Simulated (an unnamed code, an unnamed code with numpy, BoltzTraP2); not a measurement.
# Carriers in SiC (Moissanite 3C), part 2 of 2

Wanted: the gap, valleys, effective masses and constant-relaxation-time transport of SiC (Moissanite 3C).

unnamed code; DFT PBE, scalar-relativistic, plane waves, PAW.

So far, gap on the ground-state mesh (eV): step 2 (a first look on a coarse mesh) 1.36; step 5 (k-mesh 10×10×10, smearing width 0.01 eV, other band count) 1.36.

## 6. Transport from the interpolated bands

Boltzmann transport with one relaxation time: doping only moves the chemical potential, and τ drops out of the Seebeck and Hall coefficients.

This step: DFT PBE, scalar-relativistic, plane waves, PAW (unnamed code with numpy post-processing).

Numbers from this step:

* hole density-of-states mass at 300 K: 3.31 m_e, all valleys
* electron density-of-states mass at 300 K: 0.689 m_e, all valleys; rough where light
* gap used: 1.359 eV

Rigid bands, constant relaxation time; rows that the mesh does not resolve are left out; x, y and z agree. Transport, by row, the first 40 of 47 rows:

```tsv
T (K)	doping (cm^-3, + holes)	mu - E_VBM (eV)	S x (uV/K)	sigma/tau x (1/(Ω m s))	kappa_e/tau x (W/(m K s))	S² sigma/tau x (W/(m K² s))	R_H, B along z (cm³/C)	Lorenz number (1e-8 V²/K²)	conductivity mass (m_e)	minority/majority carriers	mean S with tau ~ 1/DOS (uV/K)
300	-1.00e21	1.846	-21.8	7.78e19	5.65e14	3.68e10	-0.00572	2.42	0.362	1.50e-32	-11
300	-3.00e20	1.587	-45.9	2.60e19	1.82e14	5.47e10	-0.0192	2.34	0.326	1.10e-27	-27.3
300	-1.00e20	1.467	-89.8	9.10e18	5.96e13	7.34e10	-0.0578	2.18	0.31	3.40e-25	-61.8
300	-1.00e19	1.356	-249.1	9.44e17	5.34e12	5.86e10	-0.574	1.88	0.298	2.50e-22	-206.1
300	-3.00e18	1.321	-349.3	2.84e17	1.57e12	3.47e10	-1.91	1.84	0.297	3.30e-21	-304.2
300	-1.00e18	1.291	-442.9	9.48e16	5.21e11	1.86e10	-5.73	1.83	0.297	3.10e-20	-397.2
300	-1.00e17	1.231	-640.9	9.49e15	5.19e10	3.90e9	-57.3	1.82	0.297	3.10e-18	-594.8
300	1.00e17	0.1893	829.9	4.87e15	2.39e10	3.35e9	50	1.64	0.579	3.20e-18	795.5
300	1.00e18	0.1297	631.5	4.87e16	2.39e11	1.94e10	5	1.64	0.579	3.10e-20	597.1
300	3.00e18	0.1012	536.9	1.46e17	7.18e11	4.21e10	1.67	1.64	0.579	3.50e-21	502.6
300	1.00e19	0.0696	433.5	4.86e17	2.40e12	9.13e10	0.498	1.64	0.58	3.10e-22	399.5
300	3.00e19	0.04	339.6	1.45e18	7.23e12	1.67e11	0.165	1.66	0.583	3.30e-23	306.4
300	1.00e20	0.0047	238.9	4.75e18	2.45e13	2.71e11	0.0484	1.72	0.594	2.50e-24	208
300	3.00e20	-0.0357	153.1	1.36e19	7.68e13	3.20e11	0.0153	1.88	0.62	1.80e-25	125.7
300	1.00e21	-0.1087	79.7	4.16e19	2.71e14	2.65e11	0.0042	2.17	0.677	3.10e-27	58.9
600	-1.00e21	1.841	-43.4	7.73e19	1.09e15	1.46e11	-0.00571	2.35	0.364	1.40e-16	-22.7
600	-3.00e20	1.577	-88.5	2.56e19	3.34e14	2.01e11	-0.0192	2.18	0.33	7.70e-14	-57.3
600	-1.00e20	1.447	-154.8	8.90e18	1.07e14	2.13e11	-0.0578	2	0.317	2.90e-12	-115.7
600	-3.00e19	1.356	-245.9	2.72e18	3.09e13	1.65e11	-0.192	1.89	0.311	5.60e-11	-201.3
600	-1.00e19	1.291	-336.7	9.12e17	1.01e13	1.03e11	-0.577	1.85	0.309	5.90e-10	-290.1
600	-3.00e18	1.225	-439	2.74e17	3.03e12	5.29e10	-1.92	1.84	0.308	7.00e-9	-391.7
600	-1.00e18	1.168	-533.3	9.15e16	1.01e12	2.60e10	-5.77	1.84	0.308	6.40e-8	-485.7
600	-1.00e17	1.048	-731.5	9.15e15	1.01e11	4.90e9	-57.7	1.84	0.308	6.50e-6	-683.9
600	1.00e17	0.4303	913.4	4.38e15	4.46e10	3.65e9	45.5	1.7	0.644	6.50e-6	879.5
600	1.00e18	0.3112	715.1	4.38e16	4.43e11	2.24e10	4.55	1.69	0.644	6.40e-8	681.5
600	3.00e18	0.2543	620.4	1.31e17	1.33e12	5.05e10	1.52	1.69	0.644	7.20e-9	586.9
600	1.00e19	0.1917	516.8	4.37e17	4.44e12	1.17e11	0.454	1.69	0.645	6.40e-10	483.3
600	3.00e19	0.134	422.5	1.31e18	1.33e13	2.34e11	0.151	1.7	0.646	7.00e-11	389.2
600	1.00e20	0.0685	320.1	4.33e18	4.48e13	4.44e11	0.0449	1.72	0.65	5.90e-12	287.4
600	3.00e20	0.0024	229.4	1.28e19	1.37e14	6.72e11	0.0147	1.78	0.662	5.50e-13	198
600	1.00e21	-0.0926	138.5	4.08e19	4.74e14	7.83e11	0.00425	1.94	0.691	2.60e-14	111.8
900	-1.00e21	1.832	-64.4	7.66e19	1.57e15	3.18e11	-0.0057	2.27	0.368	4.00e-11	-35.1
900	-3.00e20	1.56	-124.3	2.52e19	4.67e14	3.89e11	-0.0192	2.06	0.336	4.50e-9	-85.4
900	-1.00e20	1.413	-200.9	8.68e18	1.51e14	3.50e11	-0.0578	1.93	0.325	8.90e-8	-156.3
900	-3.00e19	1.296	-297.3	2.64e18	4.42e13	2.33e11	-0.193	1.86	0.32	1.30e-6	-249.6
900	-1.00e19	1.204	-389.7	8.85e17	1.47e13	1.34e11	-0.578	1.84	0.319	1.30e-5	-341
900	-3.00e18	1.109	-492.5	2.66e17	4.44e12	6.45e10	-1.93	1.86	0.318	1.50e-4	-443.6
900	-1.00e18	1.023	-585.8	8.88e16	1.65e12	3.05e10	-5.76	2.06	0.318	0.0014	-537.7
900	-1.00e17	0.8529	-682.6	1.04e16	1.77e12	4.87e9	-45.8	18.8	-	0.11	-715.4
900	1.00e17	0.6808	590.4	5.74e15	3.00e12	2.00e9	8.89	58.2	-	0.11	-304
```

Mean of the diagonal. Table of Seebeck coefficient by p-type doping:

```tsv
p-type doping (cm^-3)	300 K (μV/K)	600 K (μV/K)	900 K (μV/K)
1.0e17	830	913	590
1.0e18	632	715	759
3.0e18	537	620	669
1.0e19	434	517	566
3.0e19	340	422	472
1.0e20	239	320	369
3.0e20	153	229	276
1.0e21	79.7	138	180
```

Table of density of states by energy, zero at the valence-band maximum; read off at these points:

energy (eV), density of states (states/eV/cell) and a bar:
```
    -1.50       1.03 ############################
    -1.48       1.08 ##############################
    -1.40       1.00 ###########################
    -1.38       1.09 ##############################
    -1.30       0.98 ###########################
    -1.28       1.08 ##############################
    -1.24       1.07 #############################
    -1.20       0.99 ###########################
    -1.10       1.02 ############################
    -1.00       0.85 #######################
    -0.90       0.70 ###################
    -0.80       0.64 ##################
    -0.70       0.58 ################
    -0.60       0.50 ##############
    -0.50       0.46 #############
    -0.40       0.40 ###########
    -0.30       0.40 ###########
    -0.20       0.31 #########
    -0.10       0.22 ######
     0.00       0.03 #
     0.10       0.00 
     0.20       0.00 
     0.30       0.00 
     0.40       0.00 
     0.50       0.00 
     0.60       0.00 
     0.70       0.00 
     0.80       0.00 
     0.90       0.00 
     1.00       0.00 
     1.10       0.00 
     1.20       0.00 
     1.30       0.00 
     1.40       0.02 
     1.50       0.03 #
     1.60       0.05 #
     1.70       0.06 ##
     1.80       0.07 ##
     1.90       0.09 ##
     2.00       0.09 ##
     2.10       0.07 ##
     2.20       0.11 ###
     2.30       0.15 ####
     2.40       0.15 ####
     2.50       0.15 ####
     2.60       0.20 #####
     2.70       0.22 ######
     2.80       0.22 ######
```

Settings: bands on 24×24×24 points, 2526 star functions (5 a point), sums on 120×120×120; no shift of the gap.

The thermal density-of-states mass of electrons, 0.69 mₑ, agrees with 0.65 mₑ from the curvature and the valley count.

## 7. BoltzTraP2

BoltzTraP2 reads the same dense bands, as an independent check.

This step: DFT PBE, scalar-relativistic, plane waves, PAW; rigid bands, constant relaxation time (BoltzTraP2 26.3.1).

Command:

```sh
> btp2 -vv -n 4 interpolate -m 10 -e -0.1 -E 0.1 boltztrap.boltztrap
> btp2 -vv -n 4 integrate interpolation.bt2 200:900:200
```

Numbers of over 12 decimals in the logs are rounded to 6 here.

The program printed:

```text
[... loader messages cut ...]
INFO    │ successfully loaded a VASP calculation
INFO    │ Fermi energy: 0.373349
INFO    │ Number of independent second-order linear response tensors: 1
INFO    │ Nvalence (before BANDANA) = 8.0
INFO    │ BANDANA output
INFO    │ 1 0.034717 0.348369 True
INFO    │ 2 0.140269 0.348369 True
INFO    │ 3 0.176216 0.348369 True
INFO    │ 4 0.398328 0.608378 True
INFO    │ Nvalence (after BANDANA chops off low and high lying bands) = 6.0
INFO    │ there are 413 irreducible k points in the input
INFO    │ 4130 irreducible k points have been requested
INFO    │ 48 unique rotations
INFO    │ 198240 total k points in the sphere
INFO    │ 4645 irreducible k points have been generated
INFO    │ the interpolation took 2.38 s
INFO    │ about to save the results to <dir>
INFO    │ saving the results took 0.206 s
INFO    │ successfully loaded a BT2 calculation
INFO    │ Fermi energy: 0.373349
INFO    │ sucessfully loaded interpolation.bt2
INFO    │ rebuilding the bands took 1.71 s
INFO    │ computing the DOS took 0.823 s
INFO    │ smoothing the DOS took 0.000683 s
INFO    │ Temperatures: [200. 400. 600. 800.]
INFO    │ Fermi level from DFT: 0.373349
INFO    │ Refined Fermi level: 0.373443
INFO    │ Intrinsic chemical potential for each T: [0.37344332 0.37344332 0.37344332 0.37344332]
INFO    │ Chemical potentials: [0.05810366 0.05842027 0.05873687 ... 0.58493619 0.58525279 0.5855694 ]
INFO    │ computing the FD moments took 0.831 s
INFO    │ trace output file: interpolation.trace
INFO    │ conductivity/seebeck output file: interpolation.condtens
INFO    │ Hall coefficient output file: interpolation.halltens
INFO    │ JSON output file: interpolation.btj
```

The job ended after 10 s (4 threads of Intel Xeon 6975P-C (Granite Rapids), shared host; peak memory 0.95 GiB; 12 s of CPU time).

Resolved: 1.6 or more steps of the interpolation mesh to the thermal or Fermi wavevector, and some 400 points in the thermal shell; interpolated between the rows of .condtens and .halltens to the stated doping; x, y and z agree. Transport, by row, the first 40 of 48 rows:

```tsv
T (K)	doping (cm^-3, + holes)	mu - E_VBM (eV)	S x (uV/K)	sigma/tau x (1/(Ω m s))	kappa_e/tau x (W/(m K s))	R_H xyz, B along z (cm³/C)	resolved by the mesh
200	-1.00e21	1.847	-15.6	7.59e19	3.94e14	-0.00591	no
200	-3.00e20	1.589	-35	2.55e19	1.28e14	-0.0196	no
200	-1.00e20	1.47	-60.7	9.35e18	4.09e13	-0.0565	no
200	-3.00e19	1.405	-125.2	2.84e18	1.17e13	-0.19	no
200	-1.00e19	1.371	-200.4	9.46e17	3.83e12	-0.578	no
200	-1.00e18	1.325	-387.6	9.74e16	3.66e11	-5.62	no
200	1.00e18	0.0764	583.4	5.18e16	1.67e11	5.28	no
200	1.00e19	0.0361	385.6	5.16e17	1.68e12	0.526	no
200	3.00e19	0.0157	292.6	1.54e18	5.09e12	0.173	no
200	1.00e20	-0.01	194.6	4.98e18	1.72e13	0.0502	yes
200	3.00e20	-0.0427	111.4	1.40e19	5.43e13	0.0156	no
200	1.00e21	-0.1113	52	4.24e19	1.85e14	0.00411	no
400	-1.00e21	1.845	-29.5	7.78e19	7.48e14	-0.0057	yes
400	-3.00e20	1.585	-61.5	2.58e19	2.36e14	-0.0193	no
400	-1.00e20	1.462	-113.2	9.07e18	7.57e13	-0.0575	no
400	-3.00e19	1.386	-197.5	2.79e18	2.14e13	-0.191	yes
400	-1.00e19	1.337	-285.2	9.35e17	6.98e12	-0.573	yes
400	-1.00e18	1.253	-480.1	9.40e16	6.90e11	-5.72	yes
400	1.00e18	0.1877	665.3	4.62e16	3.08e11	4.79	yes
400	1.00e19	0.1079	467.2	4.61e17	3.10e12	0.478	yes
400	3.00e19	0.0689	373.2	1.38e18	9.33e12	0.159	yes
400	1.00e20	0.0236	271.7	4.53e18	3.15e13	0.0469	yes
400	3.00e20	-0.0251	183.7	1.32e19	9.74e13	0.0151	yes
400	1.00e21	-0.1048	102.1	4.12e19	3.42e14	0.00425	yes
600	-1.00e21	1.841	-43.4	7.75e19	1.09e15	-0.00569	yes
600	-3.00e20	1.577	-88.6	2.56e19	3.34e14	-0.0193	yes
600	-1.00e20	1.447	-154.2	8.90e18	1.07e14	-0.0577	no
600	-3.00e19	1.356	-245.6	2.73e18	3.08e13	-0.192	yes
600	-1.00e19	1.29	-336.5	9.14e17	1.01e13	-0.575	yes
600	-1.00e18	1.167	-533.1	9.17e16	1.00e12	-5.75	yes
600	1.00e18	0.3114	714.9	4.35e16	4.41e11	4.56	yes
600	1.00e19	0.1919	516.8	4.34e17	4.43e12	0.456	yes
600	3.00e19	0.1342	422.5	1.30e18	1.33e13	0.152	yes
600	1.00e20	0.0687	320.2	4.31e18	4.47e13	0.0451	yes
600	3.00e20	0.0025	229.5	1.27e19	1.36e14	0.0148	yes
600	1.00e21	-0.0925	138.8	4.06e19	4.73e14	0.00427	yes
800	-1.00e21	1.836	-57.5	7.70e19	1.41e15	-0.0057	yes
800	-3.00e20	1.567	-113.1	2.53e19	4.24e14	-0.0193	yes
800	-1.00e20	1.426	-186.6	8.75e18	1.36e14	-0.0578	yes
800	-3.00e19	1.318	-281.8	2.67e18	3.99e13	-0.192	yes
```

Where its mesh resolves the carriers it lies within 1 µV/K of the own sums, in the mean over directions.

## 8. Transport again, with the gap or the interpolation changed

A gap that is too small overstates the minority carriers when hot, so the conduction bands are shifted up rigidly.

This step: DFT PBE, scalar-relativistic, plane waves, PAW (unnamed code with numpy post-processing).

This step gave:

| Item | Value |
| --- | --- |
| gap used | 2.39 eV |

Mean of the diagonal. Seebeck coefficient against n-type doping:

```tsv
n-type doping (cm^-3)	300 K (μV/K)	600 K (μV/K)	900 K (μV/K)
1.0e17	-641	-732	-785
1.0e18	-443	-533	-587
3.0e18	-349	-439	-493
1.0e19	-249	-337	-390
3.0e19	-	-246	-297
1.0e20	-89.8	-155	-201
3.0e20	-45.9	-88.5	-124
1.0e21	-21.8	-43.4	-64.4
```

Mean of the diagonal. The Seebeck coefficient by p-type doping:

```tsv
p-type doping (cm^-3)	300 K (μV/K)	600 K (μV/K)	900 K (μV/K)
1.0e17	830	914	963
1.0e18	632	715	764
3.0e18	537	620	670
1.0e19	434	517	566
3.0e19	340	422	472
1.0e20	239	320	369
3.0e20	153	229	276
1.0e21	79.7	138	180
```

Settings: bands on 24×24×24 points, 2526 star functions (5 a point), sums on 120×120×120; conduction bands shifted by 1.03 eV, to a gap of 2.39 eV (a typed value near the measured gaps).

For p-type 1e18 cm⁻³ at 900 K the Seebeck coefficient goes from 759 to 764 µV/K.

## 9. Results

```json
{
  "gap": "1.359 eV, indirect",
  "valence-band maximum": "Γ",
  "conduction-band minimum": "X",
  "electron masses (mₑ)": "0.218, 0.218, 0.631",
  "electron valleys": "3",
  "hole masses along [100], from the top branch down (mₑ)": "0.595, 0.595, 0.368",
  "hole masses along [111], from the top branch down (mₑ)": "1.65, 1.65, 0.205",
  "Seebeck coefficient at 300 K, n-type 1e19 cm⁻³ (x, y, z)": "-249, -249, -249 µV/K",
  "Seebeck coefficient at 300 K, p-type 1e19 cm⁻³ (x, y, z)": "434, 434, 434 µV/K"
}
```

What this shows: SiC (Moissanite 3C) has an indirect gap of 1.36 eV at this level, from Γ to X, with conductivity masses of 0.28 mₑ (from the curvature) for electrons and 0.58 mₑ (thermal average) for holes. The conduction valley is anisotropic: its heaviest mass is 2.9 times its lightest. The valence top is 3-fold degenerate, so holes have several branches whose masses depend on direction. At 1e20 cm⁻³ and 300 K the power factor over τ is larger for holes, by a factor of 3.7; equal relaxation times are assumed, which favours heavy bands. At low doping and high temperature, carriers excited across this gap cut the Seebeck coefficient and raise the Lorenz number. BoltzTraP2 and the finer own interpolation differ by 0 µV/K in the median over 11 shared points, 0 at most. Between 1e17 and 1e18 cm⁻³ the Seebeck coefficient of holes falls by 198 µV/K, the (k/e) ln 10 = 198 µV/K a decade of a non-degenerate gas. Semilocal functionals usually give gaps that are too small, and light masses that are too light along with them. The cell is held at the given size, where this functional leaves a pressure of 3.3 GPa; gaps, masses and elastic constants belong to that cell. Without spin–orbit coupling the valence top is threefold; the coupling would split off one band and change the heavy-hole masses.

Calculation against experiment:

| quantity | measured | PBE |
| --- | --- | --- |
| band gap (least gap) (eV) | 2.4 | 1.36 (-1.04 eV) |

Measured values from pmc:7200658 (2020).

How well it matches: The band gap is off by -1.04 eV: a clear miss. Local and semilocal functionals usually give gaps below the measured ones. Zero-point and thermal motion shift the measured gap.

[Launcher and loader lines and one remark on files are left out of these logs.]

[Logs are printed without paths, hosts, clocks, repeated set-up lines and the standing remarks that a program may print on its own settings, such as how far it seeks lower states.]

[Hosts, paths, dates, database ids (printed as entryN), source tags and the programs' standing remarks are cut or masked in the printed files.]
